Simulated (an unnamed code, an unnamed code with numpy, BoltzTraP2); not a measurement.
# Carriers in Ga2O3, part 2 of 3

Aim: where do the bands of Ga2O3 have their extrema, how heavy are electrons and holes, and what Seebeck coefficient follows?

unnamed code; DFT PBEsol, scalar-relativistic, plane waves, PAW.

So far. Step 2 (A first look on a coarse mesh): The cell starts near rest (0.2 GPa), and the mesh shows a gap of 2.71 eV. Step 4 (Band mesh and path): The path shows an indirect gap of 2.71 eV (valence top between Γ and S0, conduction bottom at Γ). The least direct gap is 2.96 eV.

## Step 5: Search between mesh points

An extremum need not lie on a mesh point. Small steps around each candidate give slope and curvature, and a Newton step moves towards the true extremum.

Input file input.yaml:

```yaml
crystal:
  lattice:
    - [2.4986991095, 1.4426247701, 4.4835499464]
    - [-2.4986991095, 1.4426247701, 4.4835499464]
    - [0.0, -2.8852490403, 4.4835501073]
  atoms:
    - { symbol: Ga, position: [0.8556751419, 0.8556751419, 0.8556751419] }
    - { symbol: Ga, position: [0.6443248581, 0.6443248581, 0.6443248581] }
    - { symbol: Ga, position: [0.1443248581, 0.1443248581, 0.1443248581] }
    - { symbol: Ga, position: [0.3556751419, 0.3556751419, 0.3556751419] }
    - { symbol: O, position: [0.75, 0.4472028213, 0.0527971787] }
    - { symbol: O, position: [0.4472028213, 0.0527971787, 0.75] }
    - { symbol: O, position: [0.0527971787, 0.75, 0.4472028213] }
    - { symbol: O, position: [0.25, 0.5527971787, 0.9472028213] }
    - { symbol: O, position: [0.9472028213, 0.25, 0.5527971787] }
    - { symbol: O, position: [0.5527971787, 0.9472028213, 0.25] }
kpoints:
  mp_grid: { grid: [6, 6, 6] }
hamiltonian:
  xc: pbesol
scf:
  occupations: { method: gaussian, width: 0.01 }
  n_extra_bands: 16
output:
  eigenvalues: true
  eigenstates:
    kpoints:
      - [0.0, 0.166666667, -0.166666667]
      - [0.025270861, 0.141395806, -0.166666667]
      - [0.01459014, 0.181256807, -0.195846942]
      - [0.045344862, 0.212011529, -0.121321803]
      - [0.028185984, 0.159114257, -0.187300237]
      - [0.00755241, 0.138480683, -0.146033096]
      - [0.049932856, 0.180861129, -0.134603006]
      - [-0.014194462, 0.11673381, -0.198730327]
      - [0.042380446, 0.209047113, -0.155236576]
      - [-0.021746873, 0.144919794, -0.219363898]
      - [-0.025270861, 0.191937527, -0.166666667]
      - [-0.01459014, 0.152076527, -0.137486392]
      - [-0.045344862, 0.121321805, -0.21201153]
      - [-0.028185984, 0.174219077, -0.146033096]
      - [-0.00755241, 0.194852651, -0.187300237]
      - [-0.049932856, 0.152472204, -0.198730327]
      - [0.014194462, 0.216599523, -0.134603006]
      - [-0.042380446, 0.12428622, -0.178096757]
      - [0.021746873, 0.188413539, -0.113969436]
checkpoint:
  read: start.run
  write: ck
  compress: false
  write_wavefunctions: false
  write_every: 100000
```

Started as:

```sh
> dft run input.yaml --threads 4 --pin off --max-ram 10240MiB --backend cpu --events-out ev --progress --plain --runs-dir out
```

Numbers of over 12 decimals in the logs are rounded to 6 here.

The log of the run:

```text
[...]
Crystal: 10 atoms, lattice volume = 96.971 Å³
Basis set: ecut = 420 eV, 1899 PW (Γ)
Bands: 60, of which v1, the nominal top of the filled ones, is band 44 counted from 1 (43 counted from 0)
Symmetry: 12 space group operations
[...]
k-points: 32 of 216
[...]
SCF iter   2: F=-18341.756097 eV  HF=-18341.756097 eV  |F-HF|=9.82e-11  |Δ(HF+E_count)|=   3.54e-8  Δρ=4.30e-7  dr2=8.77e-11  ethr=1.00e-12  ⟨swp⟩=5.2  Hψ=5901  notcnv=0
SCF 1 converged in 2 iterations: F = -18341.756097 eV  dr2 = 8.77e-11
[...]
SCF converged after 2 iterations
Free energy (F): -18341.756097 eV
[...]
Internal energy: -18341.756097 eV  (E = F + TS)
E sigma→0 (E₀):  -18341.756097 eV
Fermi energy:    10.364024 eV
[...]
--- Band table (eV; the first three rows and the last of 32) ---
  k-point 0: bands = [... 40 lower, 8.6914, 8.6914, 8.7534, 8.7534, 11.7183, 15.5985, 15.6845, 17.7898, ... 12 higher]
  k-point 1: bands = [... 40 lower, 8.4734, 8.5572, 8.8205, 8.9316, 12.5739, 15.4988, 16.0528, 17.4254, ... 12 higher]
  k-point 2: bands = [... 40 lower, 8.2739, 8.3529, 8.8120, 8.9494, 14.0576, 15.3736, 16.0341, 16.6471, ... 12 higher]
  k-point 31: bands = [... 40 lower, 8.7071, 8.7071, 8.7071, 8.7071, 14.7796, 14.7796, 16.7663, 16.7663, ... 12 higher]
```

Run time: 7.5 s. Hardware: 4 threads of Intel Xeon at 2.50GHz (Skylake/Cascade Lake), shared host; peak memory 0.53 GiB.

## Step 6: Curvature at the band edges

Central differences along 13 directions give the curvature at each extremum. Two step lengths are used, which the caption names.

input.yaml, the sections that differ from step 5:

```yaml
output:
  eigenvalues: true
  eigenstates:
    kpoints:
      - [0.0, 0.0, 0.0]
      - [0.003181443, -0.003181443, 0.0]
      - [0.001836807, 0.001836807, -0.003673613]
      - [0.005708633, 0.005708633, 0.005708633]
      - [0.003548438, -0.000950801, -0.002597637]
      - [0.000950801, -0.003548438, 0.002597637]
      - [0.006286233, 0.001786994, 0.004036613]
      - [-0.001786994, -0.006286233, -0.004036613]
      [... 151 more points cut here ...]
# crystal, kpoints, hamiltonian, scf, checkpoint: as in step 5
```

The log of the run:

```text
[...]
Crystal: 10 atoms, lattice volume = 96.971 Å³
Basis set: ecut = 420 eV, 1899 PW (Γ)
Bands: 60, of which v1, the nominal top of the filled ones, is band 44 counted from 1 (43 counted from 0)
Symmetry: 12 space group operations
[...]
k-points: 32 of 216
[...]
SCF iter   2: F=-18341.756097 eV  HF=-18341.756097 eV  |F-HF|=9.82e-11  |Δ(HF+E_count)|=   3.54e-8  Δρ=4.30e-7  dr2=8.77e-11  ethr=1.00e-12  ⟨swp⟩=5.2  Hψ=5901  notcnv=0
SCF 1 converged in 2 iterations: F = -18341.756097 eV  dr2 = 8.77e-11
[...]
SCF converged after 2 iterations
Free energy (F): -18341.756097 eV
[...]
Internal energy: -18341.756097 eV  (E = F + TS)
E sigma→0 (E₀):  -18341.756097 eV
Fermi energy:    10.364024 eV
[...]
--- Band table (eV; the first three rows and the last of 32) ---
  k-point 0: bands = [... 40 lower, 8.6914, 8.6914, 8.7534, 8.7534, 11.7183, 15.5985, 15.6845, 17.7898, ... 12 higher]
  k-point 1: bands = [... 40 lower, 8.4734, 8.5572, 8.8205, 8.9316, 12.5739, 15.4988, 16.0528, 17.4254, ... 12 higher]
  k-point 2: bands = [... 40 lower, 8.2739, 8.3529, 8.8120, 8.9494, 14.0576, 15.3736, 16.0341, 16.6471, ... 12 higher]
  k-point 31: bands = [... 40 lower, 8.7071, 8.7071, 8.7071, 8.7071, 14.7796, 14.7796, 16.7663, 16.7663, ... 12 higher]
```

Wall time 22 s (4 threads); peak memory 0.71 GiB.

This step gave:

```yaml
gap: 2.708 eV
least_direct_gap_at_the_extrema: 2.965 eV
```

Principal masses from central differences at 0.008 and 0.03 1/Å; none where several bands meet, where no mass tensor could be fitted or where the gap at the point is too small for a parabola. Band extrema:

```csv
band,point,k1,k2,k3,valleys in the zone,degeneracy,E - E_VBM (eV),direct gap there (eV),m1 (m_e),m2 (m_e),m3 (m_e),DOS mass of one valley (m_e),conductivity mass (m_e),non-parabolicity (1/eV)
conduction,Γ,0,0,0,1,1,2.708,2.965,0.224,0.224,0.225,0.224,0.224,-
valence,Γ-S_0 0.45,0,0.1669,-0.1669,6,1,0,4.521,0.677,2.1,3.6,1.72,1.34,-
valence,F,0,-0.5,-0.5,3,1,-0.1463,6.604,0.576,1.62,10.6,2.15,1.23,-
```

Cartesian directions of the cell. Directional masses, by row:

```csv
band,point,branch from the edge,offset from the edge (eV),m along 100 (m_e),m along 010 (m_e),m along 001 (m_e),m along 110 (m_e),m along 101 (m_e),m along 011 (m_e),m along 111 (m_e)
conduction,Γ,1,0,0.224,0.224,0.225,0.224,0.224,0.224,0.224
valence,Γ-S_0 0.45,1,0,1.03,1.55,1.63,0.918,0.79,1.11,0.701
valence,F,1,0,0.89,2.26,1.17,0.731,1.64,2.34,1.25
valence,F,2,0.1072,2.51,2.04,3.87,2.72,1.49,1.75,1.46
```

Band alignment, in eV, zero at the valence-band maximum:

|  | energy (eV) |
| --- | --- |
| conduction Γ | 2.71 |
| valence Γ-S_0 0.45 | 0.00 |
| valence F | -0.15 |
| valence F | -0.25 |

The refined gap is 2.708 eV, within a few meV of the value on the ground-state mesh.

## Step 7: Boltzmann transport at constant relaxation time

Boltzmann transport with one relaxation time: doping only moves the chemical potential, and τ drops out of the Seebeck and Hall coefficients.

This step: DFT PBEsol, scalar-relativistic, plane waves, PAW (unnamed code with numpy post-processing).

This step gave:

* hole density-of-states mass at 300 K: 6.97 m_e, all valleys
* electron density-of-states mass at 300 K: 0.225 m_e, all valleys; rough where light
* gap used: 2.708 eV

Rigid bands, constant relaxation time; rows that the mesh does not resolve are left out; y agrees with x. Transport, by row, the first 40 of 45 rows:

```csv
T (K),"doping (cm^-3, + holes)",mu - E_VBM (eV),S x (uV/K),S z (uV/K),sigma/tau x (1/(Ω m s)),sigma/tau z (1/(Ω m s)),kappa_e/tau x (W/(m K s)),kappa_e/tau z (W/(m K s)),S² sigma/tau x (W/(m K² s)),S² sigma/tau z (W/(m K² s)),"R_H, B along z (cm³/C)",Lorenz number (1e-8 V²/K²),conductivity mass (m_e),minority/majority carriers,mean S with tau ~ 1/DOS (uV/K)
300,-1.00e21,3.87,-9.4,-7.8,6.97e19,6.66e19,5.03e14,4.87e14,6.12e9,4.09e9,-0.00621,2.42,0.41,4.50e-66,-1.3
300,-3.00e20,3.314,-16.1,-16.4,2.70e19,2.63e19,1.97e14,1.90e14,7.03e9,7.10e9,-0.0208,2.42,0.316,3.30e-56,-7.2
300,-1.00e20,3.023,-34.5,-33.3,1.04e19,1.02e19,7.41e13,7.32e13,1.23e10,1.13e10,-0.0624,2.38,0.273,7.40e-51,-19.4
300,-3.00e19,2.854,-70.4,-69.7,3.40e18,3.40e18,2.30e13,2.28e13,1.69e10,1.65e10,-0.208,2.25,0.249,1.70e-47,-40.8
300,-3.00e18,2.721,-214.9,-213.4,3.59e17,3.65e17,2.09e12,2.11e12,1.66e10,1.66e10,-2.09,1.93,0.234,3.00e-44,-171.4
300,-1.00e18,2.686,-303.8,-302.2,1.20e17,1.22e17,6.82e11,6.87e11,1.11e10,1.12e10,-6.26,1.88,0.233,3.40e-43,-256
300,-1.00e17,2.624,-499.4,-497.9,1.21e16,1.23e16,6.74e10,6.80e10,3.01e9,3.05e9,-62.6,1.85,0.232,3.80e-41,-449.2
300,1.00e17,0.2181,917.4,941,1.51e15,1.55e15,6.98e9,8.22e9,1.27e9,1.37e9,59.4,1.62,1.85,3.90e-41,873.1
300,1.00e18,0.1586,719,742.6,1.51e16,1.55e16,6.98e10,8.22e10,7.81e9,8.54e9,5.94,1.62,1.85,3.90e-43,674.7
300,3.00e18,0.1301,624.3,647.9,4.53e16,4.65e16,2.09e11,2.47e11,1.77e10,1.95e10,1.98,1.62,1.85,4.30e-44,580.1
300,1.00e19,0.0989,520.7,544.3,1.51e17,1.55e17,6.98e11,8.23e11,4.09e10,4.59e10,0.594,1.62,1.85,3.90e-45,476.6
300,3.00e19,0.0701,426.5,450,4.51e17,4.64e17,2.09e12,2.47e12,8.20e10,9.40e10,0.198,1.63,1.86,4.20e-46,382.6
300,1.00e20,0.0377,324.2,347.4,1.48e18,1.54e18,6.97e12,8.26e12,1.56e11,1.86e11,0.0595,1.64,1.87,3.60e-47,281.1
300,3.00e20,0.0057,233.5,255.9,4.30e18,4.60e18,2.08e13,2.50e13,2.34e11,3.01e11,0.0199,1.69,1.92,3.50e-48,192.8
300,1.00e21,-0.0374,142.1,161.8,1.29e19,1.49e19,6.86e13,8.64e13,2.60e11,3.89e11,0.00587,1.84,2.08,2.00e-49,107.2
600,-3.00e20,3.309,-35.1,-34.7,2.68e19,2.61e19,3.84e14,3.73e14,3.30e10,3.14e10,-0.0208,2.38,0.318,7.90e-28,-14.3
600,-1.00e20,3.016,-67,-66.2,1.03e19,1.01e19,1.39e14,1.37e14,4.60e10,4.42e10,-0.0626,2.26,0.276,6.80e-25,-38.5
600,-3.00e19,2.838,-128.1,-126.9,3.32e18,3.30e18,4.12e13,4.08e13,5.45e10,5.31e10,-0.208,2.06,0.255,7.00e-23,-86.2
600,-1.00e19,2.742,-205.3,-203.8,1.14e18,1.14e18,1.33e13,1.32e13,4.81e10,4.74e10,-0.625,1.93,0.247,1.40e-21,-156.8
600,-3.00e18,2.665,-301.9,-300.3,3.46e17,3.48e17,3.90e12,3.88e12,3.16e10,3.13e10,-2.08,1.87,0.244,2.00e-20,-250.7
600,-1.00e18,2.604,-394.5,-392.8,1.16e17,1.16e17,1.29e12,1.29e12,1.80e10,1.80e10,-6.25,1.85,0.243,2.00e-19,-342.2
600,-1.00e17,2.483,-591.9,-590.3,1.16e16,1.17e16,1.29e11,1.28e11,4.06e9,4.06e9,-62.6,1.84,0.243,2.00e-17,-539.1
600,1.00e17,0.4961,1013,1038,1.07e15,1.34e15,1.03e10,1.40e10,1.10e9,1.45e9,55.6,1.66,2.42,2.10e-17,961.4
600,1.00e18,0.377,814.8,839.5,1.07e16,1.34e16,1.03e11,1.40e11,7.13e9,9.48e9,5.56,1.66,2.42,2.10e-19,763
600,3.00e18,0.3202,720.1,744.8,3.22e16,4.03e16,3.10e11,4.21e11,1.67e10,2.24e10,1.85,1.66,2.42,2.30e-20,668.4
600,1.00e19,0.2579,616.4,641.1,1.07e17,1.34e17,1.03e12,1.40e12,4.08e10,5.53e10,0.555,1.66,2.42,2.10e-21,564.7
600,3.00e19,0.2008,521.9,546.6,3.22e17,4.03e17,3.10e12,4.21e12,8.76e10,1.20e11,0.185,1.66,2.42,2.30e-22,470.2
600,1.00e20,0.1378,418.8,443.4,1.06e18,1.34e18,1.03e13,1.40e13,1.87e11,2.64e11,0.0552,1.66,2.44,2.00e-23,367
600,3.00e20,0.0788,325.9,350.1,3.14e18,4.00e18,3.08e13,4.21e13,3.34e11,4.90e11,0.0181,1.68,2.47,2.10e-24,274
600,1.00e21,0.0092,228.3,251.3,9.91e18,1.30e19,1.02e14,1.39e14,5.16e11,8.23e11,0.00516,1.74,2.57,1.70e-25,175.5
900,-3.00e20,3.301,-52.5,-51.9,2.66e19,2.58e19,5.54e14,5.37e14,7.33e10,6.96e10,-0.0209,2.31,0.321,3.30e-18,-22.7
900,-1.00e20,3.002,-96.9,-96,1.01e19,9.89e18,1.95e14,1.91e14,9.47e10,9.11e10,-0.0627,2.15,0.281,4.70e-16,-58.5
900,-3.00e19,2.811,-171.7,-170.3,3.23e18,3.20e18,5.74e13,5.66e13,9.52e10,9.28e10,-0.209,1.97,0.263,1.80e-14,-123.6
900,-1.00e19,2.694,-255.8,-254.3,1.10e18,1.10e18,1.88e13,1.85e13,7.21e10,7.09e10,-0.627,1.89,0.256,2.50e-13,-203.3
900,-3.00e18,2.589,-355.5,-353.9,3.34e17,3.33e17,5.57e12,5.51e12,4.22e10,4.16e10,-2.09,1.85,0.254,3.20e-12,-301.3
900,-1.00e18,2.5,-449,-447.3,1.12e17,1.11e17,1.85e12,1.83e12,2.25e10,2.23e10,-6.27,1.84,0.253,3.00e-11,-394.2
900,-1.00e17,2.32,-646.9,-645.2,1.12e16,1.11e16,1.85e11,1.83e11,4.67e9,4.64e9,-62.7,1.83,0.253,3.10e-9,-591.9
900,1.00e17,0.8004,1076,1091,8.32e14,1.15e15,1.19e10,1.49e10,9.63e8,1.37e9,49.9,1.53,3,3.10e-9,1018
900,1.00e18,0.6219,877.1,893,8.32e15,1.15e16,1.19e11,1.49e11,6.40e9,9.18e9,4.99,1.53,3,3.10e-11,819.3
900,3.00e18,0.5366,782.5,798.4,2.50e16,3.45e16,3.57e11,4.46e11,1.53e10,2.20e10,1.66,1.53,3,3.50e-12,724.6
```

Mean of the diagonal. Table of Seebeck coefficient by p-type doping:

```csv
p-type doping (cm^-3),300 K (μV/K),600 K (μV/K),900 K (μV/K)
1.0e17,925,1021,1081
1.0e18,727,823,882
3.0e18,632,728,788
1.0e19,529,625,684
3.0e19,434,530,590
1.0e20,332,427,486
3.0e20,241,334,392
1.0e21,149,236,292
```

The density of states has structure finer than the step of the table below, so its rows give means over 0.2 eV, whole bins alone (the curve runs from -1.5 to 4.2 eV). Peaks (eV: height): -1.36: 9.08, -1.16: 9.65, -0.58: 13.1, -0.34: 15.8.

Density of states against energy, zero at the valence-band maximum; means over each step:

```csv
energy (eV),density of states (states/eV/cell)
-1.4,7.30
-1.2,7.94
-1.0,7.78
-0.8,8.54
-0.6,11.6
-0.4,13.7
-0.2,9.61
0.0,1.35
0.2,0
0.4,0
0.6,0
0.8,0
1.0,0
1.2,0
1.4,0
1.6,0
1.8,0
2.0,0
2.2,0
2.4,0
2.6,0
2.8,0.0212
3.0,0.0473
3.2,0.0710
3.4,0.0952
3.6,0.123
3.8,0.153
4.0,0.185
```

Settings: bands on 12×12×12 points, 1094 star functions (5 a point), sums on 70×70×70; no shift of the gap.

The thermal density-of-states mass of electrons, 0.23 mₑ, agrees with 0.22 mₑ from the curvature and the valley count.

(Part 2 of 3 ends here.)

[Launcher and loader lines and one remark on files are left out of these logs.]

[Logs are printed without paths, hosts, clocks, repeated set-up lines and the standing remarks that a program may print on its own settings, such as how far it seeks lower states.]

[Hosts, paths, dates, database ids (printed as entryN), source tags and the programs' standing remarks are cut or masked in the printed files.]
